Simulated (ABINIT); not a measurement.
# Aluminum (Fm-3m): phonons and their coupling to the electrons, part 5 of 5

Aim: phonons of metallic Aluminum (Fm-3m) and how strongly they couple to the electrons.

ABINIT 10.8.3; DFT PBEsol, scalar-relativistic, plane waves, PseudoDojo norm-conserving pseudopotentials.

So far, electron-phonon coupling constant: step 10 (coupling on the Fermi surface) 0.424. Also logarithmic mean frequency weighted by the coupling (K): step 10 331. The relaxed cell has a = 4.015 Å (conventional setting).

### Step 11. Electron-phonon sums

The same sum with Gaussians of 0.14 eV shows how far λ hangs on the way of summing.

eph.abi

```
# electron-phonon driver
optdriver 7
eph_task 1
getwfk_filepath "nscfo_WFK"
getddb_filepath "all_DDB"
getdvdb_filepath "all_DVDB"
ddb_ngqpt 4 4 4
eph_intmeth 1
eph_fsmear 0.005
eph_fsewin 0.15
symdynmat 0
dipdip 0
dipquad 0
quadquad 0
ph_ngqpt 12 12 12
ph_nqshift 1
ph_qshift 0.0 0.0 0.0
ph_intmeth 1
ph_smear 3.0 meV
ph_ndivsm 8
ph_nqpath 3
ph_qpath 
    0.0 0.0 0.0
    0.5 0.0 0.5
    0.625 0.25 0.625
prtphdos 0

# basis, mesh and filling
ecut 16.0
ngkpt 24 24 24
nshiftk 1
shiftk 0.0 0.0 0.0
istwfk *1
occopt 7
tsmear 0.01
nband 6
nstep 100
diemac 1000000.0
prtebands 0
prtgsr 0

# cell and atoms
acell 5.365256007 5.365256007 5.365256007
rprim 
    0.0 0.7071067812 0.7071067812
    0.7071067812 0.0 0.7071067812
    0.7071067812 0.7071067812 0.0
ntypat 1
znucl 13
natom 1
typat 1
xred 
    0.0 0.0 0.0
pp_dirpath "./pseudo"
pseudos "Al.upf"
```

On the command line:

```bash
OMP_NUM_THREADS=1 mpirun -n 2 abinit eph.abi > eph.log
```

eph.abo, the main output file:

```text
[banners, grids, parts of the stress and lines that vanish by symmetry left out]
- input  file    -> eph.abi
- output file    -> eph.abo
- root for input  files -> ephi
- root for output files -> epho

 Symmetries : space group Fm -3 m (#225); Bravais cF (face-center cubic)
================================================================================
 Values of the parameters that define the memory need of the present run
     intxc =       0    ionmov =       0      iscf =       7    lmnmax =       6
     lnmax =       6     mgfft =      20  mpssoang =       3    mqgrid =    3001
     natom =       1  nloc_mem =       1    nspden =       1   nspinor =       1
    nsppol =       1      nsym =      48    n1xccc =    2501    ntypat =       1
    occopt =       7   xclevel =       2
-    mband =           6        mffmem =           1         mkmem =         207
       mpw =         347          nfft =        8000          nkpt =         413
================================================================================
================================================================================

--------------------------------------------------------------------------------
------------- Echo of variables that govern the present computation ------------
--------------------------------------------------------------------------------
-
- outvars: echo of selected default values
-   iomode0 =  0 , fftalg0 =312 , wfoptalg0 =  0
-
- outvars: echo of global parameters not present in the input file
-  max_nthreads =    1
-
 -outvars: echo values of preprocessed input variables --------
            acell      5.3652560070E+00  5.3652560070E+00  5.3652560070E+00 Bohr
              amu      2.69815390E+01
        ddb_ngqpt        4    4    4
           dipdip           0
          dipquad           0
             ecut      1.60000000E+01 Hartree
       eph_fsewin      1.50000000E-01 Hartree
       eph_fsmear      5.00000000E-03 Hartree
      eph_intmeth           1
-          fftalg         312
           istwfk        1    0    0    0    0    0    0    0    0    0
                         0    0    1    0    0    0    0    0    0    0
                         0    0    0    0    0    0    0    0    0    0
                         0    0    0    0    0    0    0    0    0    0
                         0    0    0    0    0    0    0    0    0    0
                       outvar_i_n : Printing only first  50 k-points.
              ixc     -116133
              kpt      0.00000000E+00  0.00000000E+00  0.00000000E+00
                       4.16666667E-02  0.00000000E+00  0.00000000E+00
                       8.33333333E-02  0.00000000E+00  0.00000000E+00
                       1.25000000E-01  0.00000000E+00  0.00000000E+00
                       [...]
                       outvar_i_n : Printing only first  50 k-points.
         kptrlatt       24    0    0      0   24    0      0    0   24
          kptrlen      1.28766144E+02
P           mkmem         207
            natom           1
            nband           6
            ngfft          20      20      20
             nkpt         413
            nstep         100
             nsym          48
           ntypat           1
              occ      2.000000  1.000000  0.000000  0.000000  0.000000  0.000000
                       2.000000  1.000000  0.000000  0.000000  0.000000  0.000000
                       2.000000  1.000000  0.000000  0.000000  0.000000  0.000000
                       2.000000  1.000000  0.000000  0.000000  0.000000  0.000000
                       [...]
                       prtocc : prtvol=0, do not print more k-points.
           occopt           7
        optdriver           7
       ph_intmeth        1
        ph_ndivsm           8
         ph_ngqpt       12   12   12
        ph_nqpath           3
         ph_smear      1.10247967E-04 Hartree
        prtebands           0
           prtgsr           0
         prtphdos           0
         quadquad           0
            rprim      0.0000000000E+00  7.0710678120E-01  7.0710678120E-01
                       7.0710678120E-01  0.0000000000E+00  7.0710678120E-01
                       7.0710678120E-01  7.0710678120E-01  0.0000000000E+00
          spgroup         225
        symdynmat        0
           symrel      1  0  0   0  1  0   0  0  1      -1  0  0   0 -1  0   0  0 -1
                       0 -1  1   0 -1  0   1 -1  0       0  1 -1   0  1  0  -1  1  0
                      -1  0  0  -1  0  1  -1  1  0       1  0  0   1  0 -1   1 -1  0
                       0  1 -1   1  0 -1   0  0 -1       0 -1  1  -1  0  1   0  0  1
                       [...]
            typat      1
              wtk        0.00007    0.00058    0.00058    0.00058    0.00058    0.00058
                         0.00058    0.00058    0.00058    0.00058    0.00058    0.00058
                         0.00029    0.00043    0.00174    0.00174    0.00174    0.00174
                         0.00174    0.00174    0.00174    0.00174    0.00174    0.00174
                       [...]
                       outvars : Printing only first  50 k-points.
            znucl       13.00000

================================================================================

 chkinp: Checking input parameters for consistency.

================================================================================
== DATASET  1 ==================================================================
-   mpi_nproc: 2, omp_nthreads: 1 (-1 if OMP is not activated)

--- !DatasetInfo
iteration_state: {dtset: 1, }
dimensions: {natom: 1, nkpt: 413, mband: 6, nsppol: 1, nspinor: 1, nspden: 1, mpw: 347, }
cutoff_energies: {ecut:  16.0, pawecutdg:  -1.0, }
electrons: {nelect:   3.00000000E+00, charge:   0.00000000E+00, occopt:   7.00000000E+00, tsmear:   1.00000000E-02, }
meta: {optdriver: 7, eph_task: 1, }
...

 mkfilename: getwfk from: nscfo_WFK

 mkfilename: getddb from: all_DDB

 mkfilename: getdvdb from: all_DVDB

- Reading GS states from WFK file: nscfo_WFK
- Reading DDB from file: all_DDB
- Reading DVDB from file: all_DVDB

  ==== Info on the Cryst% object ====
 Real(R)+Recip(G) space primitive vectors, cartesian coordinates (Bohr,Bohr^-1):
 R(1)=  0.0000000  3.7938089  3.7938089  G(1)= -0.1317937  0.1317937  0.1317937
 R(2)=  3.7938089  0.0000000  3.7938089  G(2)=  0.1317937 -0.1317937  0.1317937
 R(3)=  3.7938089  3.7938089  0.0000000  G(3)=  0.1317937  0.1317937 -0.1317937
 Unit cell volume ucvol=  1.0920848E+02 bohr^3
 Angles (23,13,12)=  6.00000000E+01  6.00000000E+01  6.00000000E+01 degrees
 Time-reversal symmetry is present
 Reduced atomic positions [iatom, xred, symbol]:
    1)    0.0000000  0.0000000  0.0000000  Al

 DDB file with 8 blocks has been read.
- Cannot find dielectric tensor and Born effective charges in DDB file: all_DDB
 Values initialized with zeros.
- Cannot find quadrupole tensor in DDB file: all_DDB
 Values initialized with zeros.
       Homogeneous q point set in the B.Z.
 Grid q points  :       64
  1)   0.00000000E+00  0.00000000E+00  0.00000000E+00
  2)   2.50000000E-01  0.00000000E+00  0.00000000E+00
  3)   5.00000000E-01  0.00000000E+00  0.00000000E+00
  4)  -2.50000000E-01  0.00000000E+00  0.00000000E+00
  5)   0.00000000E+00  2.50000000E-01  0.00000000E+00
  6)   2.50000000E-01  2.50000000E-01  0.00000000E+00
  7)   5.00000000E-01  2.50000000E-01  0.00000000E+00
  8)  -2.50000000E-01  2.50000000E-01  0.00000000E+00
  9)   0.00000000E+00  5.00000000E-01  0.00000000E+00
 10)   2.50000000E-01  5.00000000E-01  0.00000000E+00
 11)   5.00000000E-01  5.00000000E-01  0.00000000E+00
 12)  -2.50000000E-01  5.00000000E-01  0.00000000E+00
 13)   0.00000000E+00 -2.50000000E-01  0.00000000E+00
 14)   2.50000000E-01 -2.50000000E-01  0.00000000E+00
[...]
58)   2.50000000E-01  5.00000000E-01 -2.50000000E-01
 59)   5.00000000E-01  5.00000000E-01 -2.50000000E-01
 60)  -2.50000000E-01  5.00000000E-01 -2.50000000E-01
 61)   0.00000000E+00 -2.50000000E-01 -2.50000000E-01
 62)   2.50000000E-01 -2.50000000E-01 -2.50000000E-01
 63)   5.00000000E-01 -2.50000000E-01 -2.50000000E-01
 64)  -2.50000000E-01 -2.50000000E-01 -2.50000000E-01

 The interatomic forces have been obtained

--- Pseudopotential description ------------------------------------------------
- pspini: atom type   1  psp file is ./pseudo/Al.upf

   2.05527854E+00                                ecore*ucvol(ha*bohr**3)
--------------------------------------------------------------------------------

 Linear tetrahedron method.
 Mesh step:  10.0 (meV) with npts: 3332
 From emin:  -3.7 to emax:  29.6 (eV)
 Number of k-points in the IBZ: 413
 Fermi level:   7.93048626E+00 (eV)
 Total electron DOS at Fermi level in states/eV:   3.76604743E-01
 Total number of electrons at eF:    3.0

- Writing electron DOS to file: epho_EDOS

 ==== Fermi surface info ====
 FS integration done with gaussian method and broadening:  0.1 (meV)
 Total number of k-points in the full mesh: 13824
 For spin: 1
    Number of BZ k-points close to the Fermi surface: 11811 [ 85.4 %]
    Maximum number of bands crossing the Fermi level: 4
    min band: 1
    Max band: 4

 q-point =    0.000000E+00    0.000000E+00    0.000000E+00
 Mode number    Frequency (Ha)  Linewidth (Ha)  Lambda(q,n)
    1        0.000000E+00    0.000000E+00    0.000000E+00
    2        0.000000E+00    0.000000E+00    0.000000E+00
    3        0.000000E+00    0.000000E+00    0.000000E+00

 q-point =    2.500000E-01    0.000000E+00    0.000000E+00
 Mode number    Frequency (Ha)  Linewidth (Ha)  Lambda(q,n)
    1        5.211848E-04    5.022858E-07    5.743559E-02
    2        5.211848E-04    5.022851E-07    5.743551E-02
    3        1.063540E-03    1.355048E-05    3.721012E-01

 q-point =    5.000000E-01    0.000000E+00    0.000000E+00
 Mode number    Frequency (Ha)  Linewidth (Ha)  Lambda(q,n)
    1        6.623265E-04    2.720227E-06    1.926081E-01
    2        6.623265E-04    2.720227E-06    1.926081E-01
    3        1.462108E-03    1.160945E-05    1.686812E-01

 q-point =    2.500000E-01    2.500000E-01    0.000000E+00
 Mode number    Frequency (Ha)  Linewidth (Ha)  Lambda(q,n)
    1        6.539418E-04    2.004241E-06    1.455745E-01
    2        6.539418E-04    2.004241E-06    1.455745E-01
    3        1.051377E-03    8.676858E-06    2.438143E-01

 q-point =    5.000000E-01    2.500000E-01    0.000000E+00
 Mode number    Frequency (Ha)  Linewidth (Ha)  Lambda(q,n)
    1        8.174315E-04    2.705634E-06    1.257709E-01
    2        1.041427E-03    5.739096E-06    1.643611E-01
[...]
q-point =   -2.500000E-01    2.500000E-01    0.000000E+00
 Mode number    Frequency (Ha)  Linewidth (Ha)  Lambda(q,n)
[...]
3        1.296870E-03    1.452956E-05    2.683325E-01

 q-point =    5.000000E-01    5.000000E-01    0.000000E+00
 Mode number    Frequency (Ha)  Linewidth (Ha)  Lambda(q,n)
    1        9.286544E-04    1.045437E-05    3.765333E-01
    2        9.286544E-04    1.045437E-05    3.765333E-01
    3        1.545699E-03    2.061895E-05    2.680589E-01

 q-point =   -2.500000E-01    5.000000E-01    2.500000E-01
 Mode number    Frequency (Ha)  Linewidth (Ha)  Lambda(q,n)
    1        1.012449E-03    4.159278E-06    1.260333E-01
    2        1.258683E-03    1.080071E-05    2.117549E-01
    3        1.258683E-03    1.080072E-05    2.117551E-01

 lambda=   0.5407

== END DATASET(S) ==============================================================
================================================================================

 -outvars: echo values of variables after computation
            acell      5.3652560070E+00  5.3652560070E+00  5.3652560070E+00 Bohr
           etotal      0.0000000000E+00
            fcart      0.0000000000E+00  0.0000000000E+00  0.0000000000E+00
           strten      0.0000000000E+00  0.0000000000E+00  0.0000000000E+00
================================================================================
```

Wall time 2.4 min (2 MPI ranks of AMD EPYC 7R13 (Zen 3), shared host); 4.8 min of CPU time.

Numbers from this step:

| Item | Value |
| --- | --- |
| electron-phonon coupling constant | 0.5407 |
| logarithmic mean frequency weighted by the coupling | 331.9 K |

Couplings of single modes at the solved wavevectors; frequencies and widths converted from Hartree. Mode couplings:

| q (fractions) | mode | frequency (cm⁻¹) | lambda | linewidth (GHz) |
| --- | --- | --- | --- | --- |
| 0.25 0 0 | 1 | 114.4 | 0.0574 | 3.3 |
| 0.25 0 0 | 2 | 114.4 | 0.0574 | 3.3 |
| 0.25 0 0 | 3 | 233.4 | 0.3721 | 89.16 |
| 0.5 0 0 | 1 | 145.4 | 0.1926 | 17.9 |
| 0.5 0 0 | 2 | 145.4 | 0.1926 | 17.9 |
| 0.5 0 0 | 3 | 320.9 | 0.1687 | 76.39 |
| 0.25 0.25 0 | 1 | 143.5 | 0.1456 | 13.19 |
| 0.25 0.25 0 | 2 | 143.5 | 0.1456 | 13.19 |
| 0.25 0.25 0 | 3 | 230.8 | 0.2438 | 57.09 |
| 0.5 0.25 0 | 1 | 179.4 | 0.1258 | 17.8 |
| 0.5 0.25 0 | 2 | 228.6 | 0.1644 | 37.76 |
| 0.5 0.25 0 | 3 | 303.3 | 0.2773 | 112.2 |
| -0.25 0.25 0 | 1 | 159 | 0.0282 | 3.14 |
| -0.25 0.25 0 | 2 | 216.3 | 0.1453 | 29.87 |
| -0.25 0.25 0 | 3 | 284.6 | 0.2683 | 95.6 |
| 0.5 0.5 0 | 1 | 203.8 | 0.3765 | 68.79 |
| 0.5 0.5 0 | 2 | 203.8 | 0.3765 | 68.79 |
| 0.5 0.5 0 | 3 | 339.2 | 0.2681 | 135.7 |
| -0.25 0.5 0.25 | 1 | 222.2 | 0.126 | 27.37 |
| -0.25 0.5 0.25 | 2 | 276.2 | 0.2118 | 71.07 |
| -0.25 0.5 0.25 | 3 | 276.2 | 0.2118 | 71.07 |

ω_log is not in the output file: it is worked out here from the mode couplings with the weights of the stars. The run also writes an interpolated α²F; it is smeared by 3 meV, which distorts soft spectra, and is not used here.

λ sums to 0.54 on the q mesh, where the acoustic modes at Γ count as zero, against 0.42 by tetrahedra; the strongest single coupling, 0.38, is that of mode 1 at q = (0.5 0.5 0).

### Step 12. Coupling on the Fermi surface

The same sum with Gaussians of 0.27 eV shows how far λ hangs on the way of summing.

eph.abi, as its differences from that of step 11:

```diff
@@ -8,3 +8,3 @@
 eph_intmeth 1
-eph_fsmear 0.005
+eph_fsmear 0.01
 eph_fsewin 0.15
```

eph.abo, the main output file:

```text
[banners, grids, parts of the stress and lines that vanish by symmetry left out]
- input  file    -> eph.abi
- output file    -> eph.abo
- root for input  files -> ephi
[...]
Symmetries : space group Fm -3 m (#225); Bravais cF (face-center cubic)
[...]
mpw =         347          nfft =        8000          nkpt =         413
[...]
== DATASET  1 ==================================================================
[...]
cutoff_energies: {ecut:  16.0, pawecutdg:  -1.0, }
[...]
Total number of k-points in the full mesh: 13824
[...]
lambda=   0.4303
[...]
fcart      0.0000000000E+00  0.0000000000E+00  0.0000000000E+00
           strten      0.0000000000E+00  0.0000000000E+00  0.0000000000E+00
================================================================================

[key lines of the parts left out:]
Fermi level:   7.93048626E+00 (eV)
```

It took 2.7 min on 2 MPI ranks; 5.3 min of CPU time.

This step gave:

```yaml
electron_phonon_coupling_constant: 0.4303
logarithmic_mean_frequency_weighted_by_the_coupling: 329.7 K
```

Couplings of single modes at the solved wavevectors; frequencies and widths converted from Hartree. Mode couplings:

| q (fractions) | mode | frequency (cm⁻¹) | lambda | linewidth (GHz) |
| --- | --- | --- | --- | --- |
| 0.25 0 0 | 1 | 114.4 | 0.0638 | 3.67 |
| 0.25 0 0 | 2 | 114.4 | 0.0638 | 3.67 |
| 0.25 0 0 | 3 | 233.4 | 0.2415 | 57.87 |
| 0.5 0 0 | 1 | 145.4 | 0.1295 | 12.03 |
| 0.5 0 0 | 2 | 145.4 | 0.1295 | 12.03 |
| 0.5 0 0 | 3 | 320.9 | 0.1915 | 86.72 |
| 0.25 0.25 0 | 1 | 143.5 | 0.1402 | 12.7 |
| 0.25 0.25 0 | 2 | 143.5 | 0.1402 | 12.7 |
| 0.25 0.25 0 | 3 | 230.8 | 0.1981 | 46.38 |
| 0.5 0.25 0 | 1 | 179.4 | 0.1148 | 16.24 |
| 0.5 0.25 0 | 2 | 228.6 | 0.1074 | 24.68 |
| 0.5 0.25 0 | 3 | 303.3 | 0.2333 | 94.37 |
| -0.25 0.25 0 | 1 | 159 | 0.0301 | 3.35 |
| -0.25 0.25 0 | 2 | 216.3 | 0.1415 | 29.1 |
| -0.25 0.25 0 | 3 | 284.6 | 0.2105 | 75 |
| 0.5 0.5 0 | 1 | 203.8 | 0.1851 | 33.81 |
| 0.5 0.5 0 | 2 | 203.8 | 0.1851 | 33.81 |
| 0.5 0.5 0 | 3 | 339.2 | 0.1623 | 82.15 |
| -0.25 0.5 0.25 | 1 | 222.2 | 0.0916 | 19.88 |
| -0.25 0.5 0.25 | 2 | 276.2 | 0.1874 | 62.89 |
| -0.25 0.5 0.25 | 3 | 276.2 | 0.1874 | 62.89 |

ω_log is not in the output file: it is worked out here from the mode couplings with the weights of the stars. The run also writes an interpolated α²F; it is smeared by 3 meV, which distorts soft spectra, and is not used here.

λ sums to 0.43 on the q mesh, where the acoustic modes at Γ count as zero, against 0.42 by tetrahedra; the strongest single coupling, 0.24, is that of mode 3 at q = (0.25 0 0).

### Step 13. The ways of summing compared

On a dense enough mesh, tetrahedra and narrow Gaussians give the same coupling.

λ by way of summing:

| Fermi-surface sums | lambda (q mesh) | ω_log (K) | CPU time (s) |
| --- | --- | --- | --- |
| tetrahedra | 0.4239 | 331.1 | 158.9 |
| Gaussian 0.005 Ha | 0.5407 | 331.9 | 287.3 |
| Gaussian 0.01 Ha | 0.4303 | 329.7 | 318.2 |

An estimate of Tc was made after this but is left out: it hangs exponentially on λ, which these sums or this cell don't settle.

On the q mesh λ spans 0.42 to 0.54, so the value hangs on the way of summing and is not settled.

### Step 14. What came out

```json
{
  "space group after relaxation": "Fm-3m",
  "volume per atom": "16.2 Å³",
  "q mesh": "4×4×4",
  "lowest mode on the q mesh (acoustic ones at the zone centre apart)": "114.4 cm⁻¹",
  "zero-point energy per atom": "40.0 meV",
  "heat capacity at 300 K": "22.7 J/(mol atoms K)",
  "vibrational entropy at 300 K": "26.6 J/(mol atoms K)",
  "electron-phonon coupling constant": "0.424",
  "logarithmic mean frequency weighted by the coupling": "331.1 K",
  "density of states at the Fermi level": "0.377 states/eV/cell",
  "imaginary modes on the q mesh": "none"
}
```

What this shows: These meshes don't fix the electron-phonon coupling of Aluminum (Fm-3m): λ on the q mesh runs from 0.42 to 0.54 with the way of summing. Aluminum (Fm-3m) is dynamically stable on the 4×4×4 mesh; its spectrum reaches 339 cm⁻¹. These are harmonic frequencies at zero temperature: anharmonic shifts and linewidths and thermal expansion are left out. In a metal the frequencies hang on the k mesh and the smearing, most of all near Kohn anomalies.

[Host names and launcher messages were left out of these logs when they were recorded.]

[Logs are printed without paths, hosts, clocks, repeated set-up lines and the standing remarks that a program may print on its own settings, such as how far it seeks lower states.]

[Hosts, paths, dates, database ids (printed as entryN), source tags and the programs' standing remarks are cut or masked in the printed files.]
